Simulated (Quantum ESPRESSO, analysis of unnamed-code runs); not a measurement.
# Calculated records

### HfO2 (P2_1/c), nudged elastic band: V_O hop (2.5 Å) (q = 0) (Quantum ESPRESSO)

The cell holds 47 atoms: 16 Hf and 31 O. Its edges and angles: a = 9.411 Å, b = 8.427 Å, c = 9.411 Å, α = 110.9°, β = 113.5°, γ = 108.4°. It derives from HfO2 (space group P2_1/c). Nearest the centre at fractional (0.639, 0.629, 0.698): O43 at 1.20 Å, Hf8 at 1.68 Å, Hf10 at 1.74 Å, O22 at 2.52 Å, O20 at 2.64 Å, Hf3 at 2.64 Å, O37 at 2.75 Å, O24 at 2.84 Å.

```yaml
method: Quantum ESPRESSO plane-wave DFT, PBEsol, GBRV 1.5 PBEsol potentials; relaxation of all atoms of a defect supercell (and 1 further level or step)
program: Quantum ESPRESSO 7.5
settings_of_one_run: cutoff 489.805 eV, 193 bands, potential files Hf: hf_pbesol_v1.uspp.F.UPF, O: o_pbesol_v1.2.uspp.F.UPF, valence Hf: 12.0, O: 6.0 e, potential kinds Hf: us, O: us, k points zone centre
cost: 3 runs, 31 min in all on 4 MPI ranks of Arm Neoverse V1, shared host (the runs of this entry)
notes: The program’s warnings: negative rho. What this leaves open: sampling at the zone centre alone can move energies of charged and open-shell states by tenths of an eV or more in cells of this size; periodic copies of the defect are only 8.4 Å apart; spin–orbit coupling, which can matter with heavy atoms, is left out. The cutoff of 36 Ry is under the 40 Ry advised for these potentials.
barrier_forward: 2.30 eV
barrier_backward: 2.20 eV
end_less_start: 0.10 eV
hop_length: 2.43 Å
band_iterations_as_the_log_counts_them: 11
```

The top of the band lies 2.30 eV above the start and 2.20 eV above the end. With an assumed prefactor of 1e13 per second it gives one hop a second along this one path at about 890 K; whether such hops link up through the crystal wasn't checked.

[Logs are printed without paths, hosts, clocks, repeated set-up lines and the standing remarks that a program may print on its own settings, such as how far it seeks lower states.]

[Hosts, paths, dates, database ids (printed as entryN), source tags and the programs' standing remarks are cut or masked in the printed files.]
